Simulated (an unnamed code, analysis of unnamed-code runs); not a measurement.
# MgIn2S4 (Fd-3m), nudged elastic band: V_S hop (3.8 Å) (q = 0), part 2 of 2

Aim: the barrier of one jump in MgIn2S4 (Fd-3m) at charge 0: V_S hop (3.8 Å). The model is a cell of 56 host atoms with 1 S taken out; S is the atom that moves.

unnamed code; plane-wave PAW DFT, PBEsol; nudged elastic band between two relaxed defect structures.

So far, barrier forward (eV): step 4 (nudged elastic band, charge 0) 0.747.

**5. Single point at the top of the path, PBEsol**

A single point at the top of the band gives the levels near the gap and the populations there.

This step: plane-wave PAW DFT, PBEsol; single point of a defect supercell on a structure of the PBEsol path.

Contents of q0.top.probe/input.yaml:

```yaml
crystal:
  lattice:
    - [10.75817507, 0.0, 0.0]
    - [0.0, 10.75817507, 0.0]
    - [0.0, 0.0, 10.75817507]
  atoms:
    - { symbol: Mg, position: [-0.00260958, -0.003383, 0.50198029] }
    - { symbol: Mg, position: [0.00310585, 0.50053272, -0.00232307] }
[... 1 atom line left out ...]
    - { symbol: Mg, position: [0.50699829, 0.49671424, 0.48049519] }
[... 2 atom lines left out ...]
    - { symbol: Mg, position: [0.74333651, 0.2698151, 0.25370333] }
[... 4 atom lines left out ...]
    - { symbol: In, position: [0.62513446, 0.63800287, 0.11239762] }
    - { symbol: In, position: [0.36415758, 0.38506938, 0.13496184] }
[... 6 atom lines left out ...]
    - { symbol: In, position: [0.88606142, 0.61542317, 0.36532922] }
[... 5 atom lines left out ...]
    - { symbol: S, position: [0.38036985, 0.62294798, 0.11285596] }
[... 2 atom lines left out ...]
    - { symbol: S, position: [0.35844135, 0.36046872, 0.37271657] }
[... 6 atom lines left out ...]
    - { symbol: S, position: [0.86990036, 0.63752527, 0.12743388] }
[... 3 atom lines left out ...]
    - { symbol: S, position: [0.61693945, 0.61524991, 0.88084127] }
[... 2 atom lines left out ...]
    - { symbol: S, position: [0.89185096, 0.37765947, 0.38993339] }
[... 4 atom lines left out ...]
    - { symbol: S, position: [0.63334543, 0.86955199, 0.13511757] }
[... 5 atom lines left out ...]
    - { symbol: S, position: [0.62514615, 0.47501693, 0.27528146] }
    - { symbol: S, position: [0.61937816, 0.88085099, 0.61732468] }
basis:
  ecutwfc: 420
  xc_grid: 2
hamiltonian:
  xc: pbesol
kpoints:
  mp_grid: { grid: [1, 1, 1] }
scf:
  occupations: { method: fixed }
  max_iter: 150
output:
  forces: true
  eigenvalues: true
  eigenstates: { localisation: true }
  populations: true
  write_density: true
  write_potential: true
  volumetric_format: npy
  elf: true
checkpoint:
  write: "../q0.top.probe.run"
  compress: false
  write_wavefunctions: false
  write_every: 100000
```

Launch:

```console
$ dft run input.yaml --threads 4 --pin off --max-ram 7536MiB --backend cpu --events-out ev --progress --plain --runs-dir out
```

Elapsed: 6.1 s, on 4 threads of Intel Xeon 6975P-C (Granite Rapids), shared host; peak memory 1.4 GiB.

This step gave:

- free energy: -131177.7471 eV

From eigenstates.tsv, first k-point; energies on the run's zero. The participation number counts the atoms that a state is spread over, of 55; bands count from 0.

```tsv
spin	band	energy (eV)	occupation	participation	largest share on	share
both	231	5.623	2.00	23.2	S26	0.08
both	232	5.651	2.00	23.1	S46	0.09
both	233	5.699	2.00	18.3	S25	0.12
both	234	5.716	2.00	24.4	S38	0.06
both	235	5.804	2.00	5.7	S54	0.39
both	236	7.129	2.00	37.9	In24	0.07
both	237	7.443	0.00	49.8	In20	0.04
both	238	7.466	0.00	40.1	In13	0.04
both	239	7.649	0.00	37.1	In11	0.06
both	240	8.388	0.00	14.0	In24	0.16
both	241	8.468	0.00	21.5	In20	0.11
```

Under PBEsol at the zone centre alone, the highest filled state is spread over 38 of 55 atoms, and the lowest empty one, 0.31 eV above it, is spread over 50 of 55 atoms.

Valence electrons by atom (Löwdin), nearest atoms first, with the excess over far atoms of the same element, which can also hold differences between inequivalent host sites (the log counts sites from 0):

```tsv
atom	distance from the centre (Å)	electrons	excess
S54	0.49	6.741	0.219
In12	1.99	12.541	-0.014
Mg7	2.86	8.614	0.011
Mg4	2.86	8.614	0.011
S26	3.23	6.518	-0.005
S36	3.23	6.518	-0.005
In13	3.31	12.568	0.013
In20	3.31	12.568	0.013
```

Valence density in the bc plane at fractional x = 0.625, through the centre, with atoms of In and S within 0.45 Å of it. It is the smooth field of the valence electrons, not physical close to the nuclei.

Values in units of 1e0 e/Å³, 13 rows by 16 columns, each cell a mean:
```
0.2 0.5 0.6 0.3 0.2 0.6 0.8 0.2 0.3 0.8 0.8 0.3 0.1 0.0 0.0 0.0
0.3 0.9 0.7 0.8 0.5 5.0 6.9 0.9 0.6 0.9 0.9 0.5 0.1 0.0 0.0 0.0
0.2 0.6 0.8 0.4 0.3 1.8 2.4 0.4 0.2 0.6 0.6 0.2 0.1 0.0 0.0 0.0
0.1 0.5 0.7 0.2 0.2 0.5 0.6 0.2 0.1 0.1 0.1 0.1 0.1 0.3 0.4 0.2
0.5 4.6 6.8 0.9 0.5 0.9 0.9 0.5 0.1 0.0 0.0 0.0 0.3 0.9 0.8 0.7
0.3 2.1 3.0 0.5 0.3 0.8 0.9 0.4 0.1 0.0 0.0 0.0 0.2 0.8 0.9 0.6
0.2 0.4 0.5 0.2 0.1 0.1 0.1 0.1 0.0 0.0 0.0 0.0 0.1 0.3 0.5 0.2
0.5 0.9 0.9 0.5 0.1 0.0 0.1 0.2 0.1 0.1 0.0 0.0 0.2 2.4 5.7 1.3
0.4 0.9 0.9 0.5 0.1 0.1 0.4 0.8 0.7 0.2 0.0 0.0 0.2 2.3 5.5 1.2
0.1 0.2 0.2 0.1 0.1 0.1 0.7 0.7 0.9 0.4 0.1 0.1 0.1 0.4 0.5 0.2
0.1 0.0 0.0 0.0 0.0 0.1 0.2 0.5 0.5 1.0 2.1 0.5 0.4 0.9 0.9 0.4
0.1 0.0 0.0 0.0 0.0 0.0 0.0 0.1 0.2 3.5 8.5 1.7 0.5 0.9 0.9 0.5
0.1 0.1 0.1 0.0 0.0 0.0 0.0 0.0 0.1 0.7 1.3 0.4 0.2 0.3 0.3 0.2
```
Columns run along b (10.8 Å), rows up along c (10.8 Å). Atoms in or near the plane, at fractional coordinates: In at (0.13, 0.63), In at (0.64, 0.11), In at (0.37, 0.86), In at (0.89, 0.38), S at (0.12, 0.38), S at (0.62, 0.88), S at (0.37, 0.63), S at (0.87, 0.14), S at (0.13, 0.87), S at (0.48, 0.28), S at (0.88, 0.62).

ELF in the bc plane at fractional x = 0.625, through the centre, with atoms of In and S within 0.45 Å of it. It is the smooth field of the valence electrons, not physical close to the nuclei.

Ten even steps from '_' (0.00) to '@' (0.87), each cell a mean:
```
::**%%@@@@%%**==::::::::::::::==##%%@@@@##++::____..::::....
**@@@@@@%%@@@@**::::::::::::::**@@%%##%%@@%%==..__________::
##@@@@==..##@@##::::______::::##@@**..--@@@@**::__________--
**%%%%++::##@@**::::______::::**@@%%++##@@@@##--__________::
--##@@@@@@@@%%==::::::..::::..==%%@@@@@@@@%%==..__....______
..--**####**==....::------::....--++####**--....--====--::__
....::::::::....--**%%%%%%##--____..::::......==##%%%%%%**==
--::::....::::--##@@%%%%@@@@##--__________..==%%@@@@@@@@@@##
--::..____..::--%%@@==..++@@%%++..________..++%%@@##::==@@@@
--::..____..::--%%@@**==%%@@@@**::________..++%%@@##::++@@@@
::..::::::::..::**@@@@@@@@@@%%==..__________--**@@@@@@@@@@**
..::--------::..::++##%%%%**==....__________..--**####**++::
::++%%@@@@%%**::____..::::..............__....::::::::::::..
==%%@@##%%@@%%++..______..::--====--::......::::::::....::::
++@@%%::..%%@@##--____::++##%%%%##++--......--::--..____..::
++@@@@++**@@@@##--__::**%%@@@@@@@@##==..__..::::--..____..::
--##@@@@@@@@@@++....++%%@@**--**@@%%++::____..::::::::::::..
..--++##%%##**::..::##@@@@++..==@@%%==::......::--====--::..
..__..::----::..__::**%%@@%%##@@@@**--::::..::++##@@@@@@##==
--______________..::==**##%%%%%%++::::::::::--%%@@####%%@@##
++..____________....::::--====--::::______::--%%@@--__++@@%%
==..______________............::::::______::--##@@##**%%@@%%
::____....________........____..::::::..::::::++%%@@@@@@@@**
..::==++++==::....::::::::....::--------::::..::==**####++::
```
Columns run along b (10.8 Å), rows up along c (10.8 Å). Atoms in or near the plane, at fractional coordinates: In at (0.13, 0.63), In at (0.64, 0.11), In at (0.37, 0.86), In at (0.89, 0.38), S at (0.12, 0.38), S at (0.62, 0.88), S at (0.37, 0.63), S at (0.87, 0.14), S at (0.13, 0.87), S at (0.48, 0.28), S at (0.88, 0.62).

Electrostatic potential energy in the bc plane at fractional x = 0.625, through the centre, with atoms of In and S within 0.45 Å of it. With pseudopotentials it is smooth inside the atoms' cores, unlike the true potential.

Ten even steps from '_' (-35 eV) to '@' (11 eV), each cell a mean:
```
@@@@@@%%%%@@@@@@@@%%%%##%%%%@@@@@@%%####%%@@@@@@@@@@@@@@@@@@
@@%%**--::==%%@@%%**--::--**%%@@##--....++%%@@@@@@@@@@@@@@@@
@@##--..::..++%%##::______::##%%++..::..::##@@@@@@@@@@@@@@@@
@@%%--......++%%##::______::##%%**::....==%%@@@@@@@@@@@@@@@@
@@@@##==--++%%@@%%++::..::++%%@@%%##++**%%@@@@@@@@@@@@@@@@@@
@@@@@@%%%%%%@@@@@@%%##**##%%@@@@@@@@@@@@@@@@@@@@@@@@@@@@@@@@
@@%%##****##%%@@@@%%####%%@@@@@@@@@@@@@@@@@@@@@@@@%%%%%%@@@@
%%##--....--**%%%%**::..--##@@@@@@@@@@@@@@@@@@@@%%==::--##@@
%%++________==%%%%--..::..==%%@@@@@@@@@@@@@@@@@@++__::..--##
%%++..____..++%%%%==......++@@@@@@@@@@@@@@@@@@@@++......--%%
@@##++----++##@@@@%%++==**%%@@@@@@@@@@@@@@@@@@@@%%++--==##@@
@@@@%%%%%%%%@@@@@@@@@@@@@@@@@@@@@@@@@@@@@@@@@@@@@@%%%%%%%%@@
@@@@%%####%%@@@@@@@@@@@@@@@@@@%%@@@@@@@@@@@@@@@@%%##****##%%
%%##==....==%%@@@@@@@@@@@@@@@@@@@@@@@@@@@@@@@@%%**::__..--##
%%**..::::..**@@@@@@@@@@@@@@%%@@@@@@@@@@@@@@@@%%==________++
%%##::....::##@@@@@@@@@@%%++==++%%@@@@@@@@@@@@%%++______..++
@@@@##****##%%@@@@@@@@%%==......==%%@@@@@@@@@@@@%%++----++%%
@@@@@@@@@@@@@@@@%%@@@@%%==..::..--%%@@@@@@@@@@@@@@%%%%%%%%@@
@@@@@@@@@@@@@@@@@@@@@@@@##--::--**%%%%##%%%%@@@@%%##**##%%@@
@@@@@@@@@@@@@@@@@@@@@@@@@@%%%%%%%%**--::--**%%%%++....::**@@
@@@@@@@@@@@@@@@@@@@@@@@@@@@@@@@@##::______--####--..::..==%%
@@@@@@@@@@@@@@@@@@@@@@@@@@@@@@@@**::______--##%%++....::**@@
@@@@@@@@@@@@@@@@@@@@@@@@@@@@@@@@%%++::..::++%%@@%%****##%%@@
@@@@@@@@@@@@@@@@@@@@@@@@@@@@@@@@@@%%##**##%%@@@@@@@@@@@@@@@@
```
Columns run along b (10.8 Å; values clipped at the 3rd and 97th percentile), rows up along c (10.8 Å). Atoms in or near the plane, at fractional coordinates: In at (0.13, 0.63), In at (0.64, 0.11), In at (0.37, 0.86), In at (0.89, 0.38), S at (0.12, 0.38), S at (0.62, 0.88), S at (0.37, 0.63), S at (0.87, 0.14), S at (0.13, 0.87), S at (0.48, 0.28), S at (0.88, 0.62).

The distance between the highest filled and the lowest empty level goes from 0.73 eV at the start to 0.31 eV at the top.

**6. Outcome**

```
barrier forward                         : 0.75 eV (in doubt, see below)
barrier backward                        : 0.75 eV
end less start                          : 0.00 eV
hop length                              : 3.71 Å
band iterations, as the log counts them : 13
```

The top of the band lies 0.75 eV above the start and 0.75 eV above the end, which are alike in energy and neighbours. In at least one step between neighbouring images a covalent bond changes partner or an atom goes far. The images sample such a step coarsely, so the top may lie higher. The order of the top as a saddle was not checked for all atoms, so a bent path could be lower. What this leaves open: sampling at the zone centre alone can move energies of charged and open-shell states by tenths of an eV or more in cells of this size; spin–orbit coupling, which can matter with heavy atoms, is left out.

[Logs are printed without paths, hosts, clocks, repeated set-up lines and the standing remarks that a program may print on its own settings, such as how far it seeks lower states.]

[Hosts, paths, dates, database ids (printed as entryN), source tags and the programs' standing remarks are cut or masked in the printed files.]
